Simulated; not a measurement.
## The gap of VAg3O4 (C2/c): a ladder of methods and an error budget

The study climbs from cheap functionals to G0W0 on VAg3O4 (C2/c) and then asks what each convergence step is worth.

Calculated with an electronic-structure code; density functionals, hybrids, G0W0, plane waves, PAW.

This is a report of a sequence of runs, with most program output left out.

In doubt: the elements are of a kind flagged for part-filled d or f shells, though by formal charges that shell is empty here, so the flag may not apply; masses and optical values from hybrid runs of this build are listed as unsure (step 11), which bears on the screening that GW takes from such a start.

## Step 1: The structure

Symmetry: C2/c, No. 15, monoclinic system. The conventional cell has a = 10.177 Å, b = 4.979 Å, c = 10.215 Å, α = 90.00°, β = 115.69°, γ = 90.00°. Nearest to V lie 4 O at 1.71 to 1.74 Å. Nearest to Ag lie 4 O at 2.17 to 2.51 Å. Nearest to Ag lie 4 O at 2.36 to 2.38 Å. O has 1 V at 1.74 Å and 3 Ag at 2.17 to 2.45 Å nearest. O has 1 V at 1.71 Å and 3 Ag at 2.20 to 2.51 Å nearest. Farther neighbours and most contacts between anions are not listed.

The cell and positions come from the Crystallography Open Database and are kept as given unless a step says otherwise. The default PAW set here is soft_2. Its files were made with PBE.

## Step 2: LDA bands

Levels along a band path, at the cheap level, show where the edges lie and whether the meshes to come will hold them.

This step: DFT, LDA, plane waves, PAW.

input.yaml

```yaml
crystal:
  lattice:
    - [5.08835, -2.48935, 0.0]
    - [5.08835, 2.48935, 0.0]
    - [-4.4278563185, 0.0, 9.2053392351]
  atoms:
    - { symbol: V, position: [0.53616, 0.46384, 0.25] }
    - { symbol: V, position: [0.46384, 0.53616, 0.75] }
    - { symbol: Ag, position: [0.21932, 0.30098, 0.40231] }
    - { symbol: Ag, position: [0.69902, 0.78068, 0.09769] }
    - { symbol: Ag, position: [0.78068, 0.69902, 0.59769] }
    - { symbol: Ag, position: [0.30098, 0.21932, 0.90231] }
    - { symbol: Ag, position: [0.0, 0.0, 0.0] }
    - { symbol: Ag, position: [0.0, 0.0, 0.5] }
    - { symbol: O, position: [0.85462, 0.38242, 0.21073] }
    - { symbol: O, position: [0.61758, 0.14538, 0.28927] }
    - { symbol: O, position: [0.14538, 0.61758, 0.78927] }
    - { symbol: O, position: [0.38242, 0.85462, 0.71073] }
    - { symbol: O, position: [0.24073, 0.57213, 0.1027] }
    - { symbol: O, position: [0.42787, 0.75927, 0.3973] }
    - { symbol: O, position: [0.75927, 0.42787, 0.8973] }
    - { symbol: O, position: [0.57213, 0.24073, 0.6027] }
kpoints:
  mp_grid: { grid: [6, 6, 4] }
  band_path:
    path:
      - [[0.0, 0.0, 0.0], [-0.32367949, 0.32367949, 0.0]]
      - [[-0.67632051, -0.32367949, 0.0], [-0.5, -0.5, 0.0], [0.0, 0.0, 0.0], [-0.5, -0.5, 0.5], [-0.70813895, -0.29186105, 0.5]]
      - [[-0.29186105, 0.29186105, 0.5], [0.0, 0.0, 0.5], [0.0, 0.0, 0.0]]
      - [[-0.5, 0.0, 0.5], [0.0, 0.0, 0.0], [-0.5, 0.0, 0.0]]
    npoints: 10
hamiltonian:
  xc: lda
scf:
  occupations: { method: fermi_dirac, width: 0.02 }
  n_extra_bands: 9
output:
  eigenvalues: true
```

Started as:

```
$ dft run input.yaml --threads 24 --pin off --max-ram 82944MiB --backend cuda --events-out ev --progress --plain --runs-dir out --devices 1 --max-vram 78GiB
```

Elapsed: 2.9 s, on 1 × NVIDIA GB200 (shared by 2 runs) with 24 threads of Arm Neoverse V2, shared host; peak memory 1.2 GiB; 25 s of CPU time.

This step gave:

* filled bands: 94
* gap: 0.8149 eV
* valence top at: k = (-0.291, 0.291, 0.000)
* conduction bottom at: k = (-0.097, 0.097, 0.000)
* least direct gap: 1.076 eV

The gap is indirect, with the least direct gap 0.26 eV higher.

Electronic bands along the path, in eV, zero at the top of the highest nominally filled band:

```csv
point,band 91,band 92,band 93,band 94,band 95,band 96,band 97,band 98
Γ,-0.82,-0.71,-0.65,-0.55,0.85,1.89,2.05,2.11
halfway,-1.06,-0.88,-0.70,-0.16,0.92,2.05,2.18,2.45
C,-1.07,-0.68,-0.54,-0.02,1.36,1.73,2.06,2.42
jump to C2,-1.07,-0.68,-0.54,-0.02,1.36,1.73,2.06,2.42
halfway,-1.09,-0.51,-0.40,-0.14,1.25,1.44,1.78,2.18
Y2,-1.05,-0.52,-0.23,-0.20,1.16,1.33,1.72,2.05
halfway,-0.89,-0.64,-0.52,-0.32,1.04,1.52,1.80,1.98
Γ,-0.82,-0.71,-0.65,-0.55,0.85,1.89,2.05,2.11
halfway,-0.86,-0.66,-0.51,-0.48,1.00,1.71,1.75,1.96
M2,-0.80,-0.80,-0.31,-0.31,1.53,1.53,1.71,1.71
halfway,-0.74,-0.74,-0.41,-0.41,1.71,1.71,1.84,1.84
D,-0.82,-0.82,-0.45,-0.45,1.85,1.85,2.13,2.13
jump to D2,-0.82,-0.82,-0.45,-0.45,1.85,1.85,2.13,2.13
halfway,-0.89,-0.89,-0.49,-0.49,1.53,1.53,2.22,2.22
A,-0.88,-0.88,-0.37,-0.37,1.15,1.15,2.02,2.02
halfway,-0.83,-0.80,-0.58,-0.38,0.90,1.62,1.93,2.10
Γ,-0.82,-0.71,-0.65,-0.55,0.85,1.89,2.05,2.11
jump to L2,-1.00,-0.74,-0.69,-0.11,1.45,2.16,2.22,2.23
halfway,-0.86,-0.81,-0.70,-0.28,0.93,2.01,2.06,2.18
Γ,-0.82,-0.71,-0.65,-0.55,0.85,1.89,2.05,2.11
halfway,-0.98,-0.79,-0.66,-0.28,0.97,1.93,2.06,2.13
V2,-0.99,-0.80,-0.33,-0.28,1.53,2.02,2.04,2.33
```

## Step 3: LDA+SOC

Spin-orbit coupling can split or shift the edges; a non-collinear run measures by how much.

This step: DFT, LDA with spin-orbit coupling, plane waves, PAW.

input.yaml, the sections that differ from step 2:

```yaml
kpoints:
  mp_grid: { grid: [6, 6, 4] }
  band_path:
    path:
      - [0.0, 0.0, 0.0]
      - [-0.32367949, 0.32367949, 0.0]
      - [-0.67632051, -0.32367949, 0.0]
      - [-0.5, -0.5, 0.0]
      - [-0.5, -0.5, 0.5]
      - [-0.70813895, -0.29186105, 0.5]
      - [-0.29186105, 0.29186105, 0.5]
      - [0.0, 0.0, 0.5]
      - [-0.291311541, 0.291311541, 0.0]
      - [-0.097103847, 0.097103847, 0.0]
      - [-0.161839745, 0.161839745, 0.0]
    npoints: 1
scf:
  occupations: { method: fermi_dirac, width: 0.02 }
  n_extra_bands: 18
magnetization:
  noncollinear: true
  spin_orbit: true
# crystal, hamiltonian, output: as in step 2
```

It took 6.7 s on 1 × NVIDIA GB200 (shared by 2 runs) with 24 threads; peak memory 2.2 GiB; 85 s of CPU time.

Numbers from this step:

```yaml
gap: 0.8063 eV
valence_top_at: k = (-0.291, 0.291, 0.000)
conduction_bottom_at: k = (-0.097, 0.097, 0.000)
least_direct_gap: 1.064 eV
```

The gap stands −0.01 eV against LDA.

## Step 4: HSE06

The screened hybrid is the usual rung above semilocal functionals: a quarter of exact exchange, cut off beyond a few ångström.

This step: DFT, HSE06, plane waves, PAW.

Changes to input.yaml since step 3:

```diff
@@ -23,3 +23,3 @@
 kpoints:
-  mp_grid: { grid: [6, 6, 4] }
+  mp_grid: { grid: [4, 4, 2] }
   band_path:
@@ -39,9 +39,6 @@
 hamiltonian:
-  xc: lda
+  xc: hse06
 scf:
-  occupations: { method: fermi_dirac, width: 0.02 }
-  n_extra_bands: 18
-magnetization:
-  noncollinear: true
-  spin_orbit: true
+  occupations: { method: fixed }
+  n_extra_bands: 9
 output:
```

Elapsed: 19 s, on 1 × NVIDIA GB200 (shared by 2 runs) with 24 threads; peak memory 2.4 GiB.

Numbers from this step:

| Quantity | Value |
| --- | --- |
| gap | 2.065 eV |
| valence top at | k = (-0.291, 0.291, 0.000) |
| conduction bottom at | Γ |
| least direct gap | 2.471 eV |

The gap stands +1.25 eV against LDA.

## Step 5: PBE0

PBE0 keeps its quarter of exact exchange at all distances, which suits crystals with ε∞ near 4 best.

This step: DFT, PBE0, plane waves, PAW.

Changes to input.yaml since step 4:

```diff
@@ -39,3 +39,3 @@
 hamiltonian:
-  xc: hse06
+  xc: pbe0
 scf:
```

Wall time 20 s (1 × NVIDIA GB200 (shared by 2 runs) with 24 threads); peak memory 2.4 GiB; 3.6 min of CPU time.

Numbers from this step:

| Quantity | Value |
| --- | --- |
| gap | 2.796 eV |
| valence top at | k = (-0.291, 0.291, 0.000) |
| conduction bottom at | Γ |
| least direct gap | 3.202 eV |

The gap stands +1.98 eV against LDA.

## Step 6: Dielectric tensor

ε∞ sets how strongly the crystal screens. Perturbation theory gives it with local fields and without a sum over empty bands.

This step: dielectric response by perturbation theory, LDA, plane waves, PAW.

Changes to input.yaml since step 5:

```diff
@@ -23,23 +23,7 @@
 kpoints:
-  mp_grid: { grid: [4, 4, 2] }
-  band_path:
-    path:
-      - [0.0, 0.0, 0.0]
-      - [-0.32367949, 0.32367949, 0.0]
-      - [-0.67632051, -0.32367949, 0.0]
-      - [-0.5, -0.5, 0.0]
-      - [-0.5, -0.5, 0.5]
-      - [-0.70813895, -0.29186105, 0.5]
-      - [-0.29186105, 0.29186105, 0.5]
-      - [0.0, 0.0, 0.5]
-      - [-0.291311541, 0.291311541, 0.0]
-      - [-0.097103847, 0.097103847, 0.0]
-      - [-0.161839745, 0.161839745, 0.0]
-    npoints: 1
+  mp_grid: { grid: [6, 6, 2] }
 hamiltonian:
-  xc: pbe0
+  xc: lda
 scf:
   occupations: { method: fixed }
-  n_extra_bands: 9
-output:
-  eigenvalues: true
+dielectric: {}
```

Run time: 21 s. Hardware: 1 × NVIDIA GB200 (shared by 2 runs) with 24 threads; peak memory 7.2 GiB; 4.9 min of CPU time.

Numbers from this step:

| Quantity | Value |
| --- | --- |
| stated error of ε∞ | 0.047 |

One over ε∞ averages 0.15, under the quarter of exact exchange in PBE0, which by this rule of thumb may open the gap too far.

High-frequency dielectric tensor:

```
6.39 0.00 0.12
0.00 6.41 0.00
0.12 0.00 7.28
```

## Step 7: G0W0, 4×4×2 mesh, 159 empty bands, screening to 45 eV

Now the one-shot GW correction: screening in the RPA, then the self-energy of the levels asked for.

This step: G0W0 on LDA, plane waves, PAW.

Changes to input.yaml since step 6:

```diff
@@ -23,3 +23,3 @@
 kpoints:
-  mp_grid: { grid: [6, 6, 2] }
+  mp_grid: { grid: [4, 4, 2] }
 hamiltonian:
@@ -28,2 +28,7 @@
   occupations: { method: fixed }
-dielectric: {}
+gw:
+  n_empty_bands: 159
+  ecut_chi: 45
+  qp_bands: [v4, c4]
+  qp_kpoints: band_edges
+  screening: { model: contour_deformation }
```

Run time: 10 s. Hardware: 1 × NVIDIA GB200 (shared by 2 runs) with 24 threads; peak memory 1.7 GiB; 31 s of CPU time.

Numbers from this step:

```yaml
bands_summed: 253
rpa_eps_infinity_on_this_mesh_eigenvalues: 6.325, 6.327, 7.255
plane_waves_in_the_screening_matrix: 165
g0w0_gap_on_the_mesh: 1.599 eV
k_of_the_valence_top: 0.25, -0.25, 0
k_of_the_conduction_bottom: 0, 0, 0
starting_gap_on_the_mesh: 0.8578 eV
least_direct_g0w0_gap_on_the_computed_points: 2.212 eV
```

The gap on the mesh goes from 0.86 eV to 1.60 eV, a correction of +0.74 eV. Between the two edge states, bare exchange in place of the xc potential would open the gap by 7.31 eV, and correlation takes back 6.56 eV. The start differs from the 0.81 eV found before because this mesh misses an edge.

## Step 8: G0W0, 4×4×2 mesh, 452 empty bands, screening to 90 eV

Another rung: the empty bands reach about as high as the screening cutoff, so the two stay in balance.

Changes to input.yaml since step 7:

```diff
@@ -29,4 +29,4 @@
 gw:
-  n_empty_bands: 159
-  ecut_chi: 45
+  n_empty_bands: 452
+  ecut_chi: 90
   qp_bands: [v4, c4]
```

Run time: 20 s. Hardware: 1 × NVIDIA GB200 (shared by 2 runs) with 24 threads; peak memory 2.6 GiB.

This step gave:

- bands summed: 546
- RPA ε∞ on this mesh (eigenvalues): 6.298, 6.312, 7.240
- plane waves in the screening matrix: 451
- G0W0 gap on the mesh: 1.624 eV
- k of the valence top: 0.25, -0.25, 0
- k of the conduction bottom: 0, 0, 0
- starting gap on the mesh: 0.8578 eV
- least direct G0W0 gap on the computed points: 2.181 eV

Against the run with 4×4×2 mesh, 159 empty bands, screening to 45 eV, the gap moves by +0.03 eV.

## Step 9: G0W0, 4×4×2 mesh, 972 empty bands, screening to 150 eV

Changes to input.yaml since step 8:

```diff
@@ -29,4 +29,4 @@
 gw:
-  n_empty_bands: 452
-  ecut_chi: 90
+  n_empty_bands: 972
+  ecut_chi: 150.0
   qp_bands: [v4, c4]
```

The job ended after 55 s (1 × NVIDIA GB200 (shared by 2 runs) with 24 threads; peak memory 5.1 GiB).

This step gave:

```yaml
bands_summed: 1066
rpa_eps_infinity_on_this_mesh_eigenvalues: 6.250, 6.269, 7.197
plane_waves_in_the_screening_matrix: 961
q_points_in_the_mesh: 32
g0w0_gap_on_the_mesh: 1.682 eV
k_of_the_valence_top: 0.25, -0.25, 0
k_of_the_conduction_bottom: 0, 0, 0
starting_gap_on_the_mesh: 0.8578 eV
z_at_the_valence_top: 0.7109
z_at_the_conduction_bottom: 0.7444
least_direct_g0w0_gap_on_the_computed_points: 2.232 eV
```

Against the run with 4×4×2 mesh, 452 empty bands, screening to 90 eV, the gap moves by +0.06 eV.

Limits: finite bands, cutoff and mesh; no spin polarisation; d shell near the gap, gap tends to lie low; d states lean on the start; no spin-orbit coupling; coarse k mesh. v1 is the top filled band, c1 the lowest empty one. Levels before and after the correction, in eV, zero at the valence-band top of each column:

```csv
,conduction bottom,valence top
Kohn-Sham,0.86,0.00
G0W0,1.68,0.00
```

```csv
,level,occupation,energy (eV)
Kohn-Sham,Γ v3,2,-0.699
Kohn-Sham,Γ v2,2,-0.634
Kohn-Sham,Γ v1,2,-0.533
Kohn-Sham,Γ c1,0,0.858
Kohn-Sham,Γ c2,0,1.904
Kohn-Sham,Γ c3,0,2.063
Kohn-Sham,(0.25 -0.25 0) v3,2,-0.785
Kohn-Sham,(0.25 -0.25 0) v2,2,-0.563
Kohn-Sham,(0.25 -0.25 0) v1,2,0.000
Kohn-Sham,(0.25 -0.25 0) c1,0,1.207
Kohn-Sham,(0.25 -0.25 0) c2,0,2.030
Kohn-Sham,(0.25 -0.25 0) c3,0,2.280
G0W0,Γ v3,2,-0.826
G0W0,Γ v2,2,-0.669
G0W0,Γ v1,2,-0.571
G0W0,Γ c1,0,1.682
G0W0,Γ c2,0,3.331
G0W0,Γ c3,0,3.413
G0W0,(0.25 -0.25 0) v3,2,-0.837
G0W0,(0.25 -0.25 0) v2,2,-0.620
G0W0,(0.25 -0.25 0) v1,2,0.000
G0W0,(0.25 -0.25 0) c1,0,2.360
G0W0,(0.25 -0.25 0) c2,0,3.467
G0W0,(0.25 -0.25 0) c3,0,3.677
```

The parts of the quasiparticle energy at the two band edges (eV; QP = start + Σx + Σc − Vxc):

```csv
run,edge,start,Σx,Σc,Vxc,Z,QP
253 bands,valence top,9.45,-31.02,4.45,-26.71,0.72,9.59
253 bands,conduction bottom,10.31,-18.24,-2.12,-21.24,0.75,11.19
546 bands,valence top,9.45,-31.02,4.26,-26.71,0.72,9.40
546 bands,conduction bottom,10.31,-18.24,-2.28,-21.24,0.75,11.02
1066 bands,valence top,9.45,-31.02,4.05,-26.71,0.71,9.19
1066 bands,conduction bottom,10.31,-18.24,-2.43,-21.24,0.74,10.87
```

## Step 10: G0W0@LDA, 2×2×2 mesh, 452 empty bands, screening to 90 eV

Only the mesh changes. It samples the long-range screening, which converges on its own terms. Bands and cutoff differ from the step before, so it is read against an earlier run that matches them.

Changes to input.yaml since step 9:

```diff
@@ -23,3 +23,3 @@
 kpoints:
-  mp_grid: { grid: [4, 4, 2] }
+  mp_grid: { grid: [2, 2, 2] }
 hamiltonian:
@@ -29,4 +29,4 @@
 gw:
-  n_empty_bands: 972
-  ecut_chi: 150.0
+  n_empty_bands: 452
+  ecut_chi: 90
   qp_bands: [v4, c4]
```

It took 5 s on 1 × NVIDIA GB200 (shared by 2 runs) with 24 threads; peak memory 1.8 GiB; 13 s of CPU time.

This step gave:

- bands summed: 546
- RPA ε∞ on this mesh (eigenvalues): 6.428, 6.598, 7.345
- plane waves in the screening matrix: 451
- G0W0 gap on the mesh: 1.722 eV
- k of the valence top: 0, -0.5, -0.5
- k of the conduction bottom: 0, 0, 0
- starting gap on the mesh: 0.9572 eV
- least direct G0W0 gap on the computed points: 2.205 eV

Against the run with 4×4×2 mesh, 452 empty bands, screening to 90 eV, the gap moves by +0.10 eV, while the start moved by +0.10 eV. A band edge is found at another k point on this mesh.

## Step 11: G0W0@HSE06, 4×4×2 mesh, 452 empty bands, screening to 90 eV

The same correction from a different start measures what one shot leaves open.

This step: G0W0 on HSE06, plane waves, PAW.

Changes to input.yaml since step 10:

```diff
@@ -23,5 +23,5 @@
 kpoints:
-  mp_grid: { grid: [2, 2, 2] }
+  mp_grid: { grid: [4, 4, 2] }
 hamiltonian:
-  xc: lda
+  xc: hse06
 scf:
```

Elapsed: 64 s, on 1 × NVIDIA GB200 (shared by 2 runs) with 24 threads; peak memory 3.6 GiB.

Numbers from this step:

* bands summed: 546
* RPA ε∞ on this mesh (eigenvalues): 4.123, 4.156, 4.518
* plane waves in the screening matrix: 451
* G0W0 gap on the mesh: 2.252 eV
* k of the valence top: 0.25, -0.25, 0
* k of the conduction bottom: 0, 0, 0
* starting gap on the mesh: 2.086 eV
* least direct G0W0 gap on the computed points: 2.800 eV

Against the run with 4×4×2 mesh, 452 empty bands, screening to 90 eV on LDA, the gap moves by +0.63 eV, while the start moved by +1.23 eV.

## Step 12: G0W0@LDA, 4×4×2 mesh, 452 empty bands, screening to 90 eV, plasmon pole

A plasmon pole stands in for the full frequency dependence of the screening; this run shows what that costs in accuracy.

This step: G0W0 on LDA, plane waves, PAW.

Changes to input.yaml since step 11:

```diff
@@ -25,3 +25,3 @@
 hamiltonian:
-  xc: hse06
+  xc: lda
 scf:
@@ -33,2 +33,2 @@
   qp_kpoints: band_edges
-  screening: { model: contour_deformation }
+  screening: { model: godby_needs }
```

The job ended after 18 s (1 × NVIDIA GB200 (shared by 2 runs) with 24 threads; peak memory 3.1 GiB; 2.4 min of CPU time).

This step gave:

```yaml
bands_summed: 546
plasmon_pole_fit_frequency: 33.34 eV
rpa_eps_infinity_on_this_mesh_eigenvalues: 6.298, 6.312, 7.240
plane_waves_in_the_screening_matrix: 451
g0w0_gap_on_the_mesh: 1.620 eV
k_of_the_valence_top: 0.25, -0.25, 0
k_of_the_conduction_bottom: 0, 0, 0
starting_gap_on_the_mesh: 0.8578 eV
least_direct_g0w0_gap_on_the_computed_points: 2.169 eV
```

Against the run with 4×4×2 mesh, 452 empty bands, screening to 90 eV, the gap moves by −0.005 eV.

[end of part 1 of 2]

[Paths, hosts, dates, memory and timing lines, banners, echoed tables and standing remarks are left out of the program output.]

[Logs are printed without paths, hosts, clocks, repeated set-up lines and the standing remarks that a program may print on its own settings, such as how far it seeks lower states.]

[Runs of the session that timed out or met a known fault of the program may be left out.]

[Cells called generated may have been cut or substituted from an entry of the Crystallography Open Database or the Materials Project.]

[Hosts, paths, dates, database ids (printed as entryN), source tags and the programs' standing remarks are cut or masked in the printed files.]
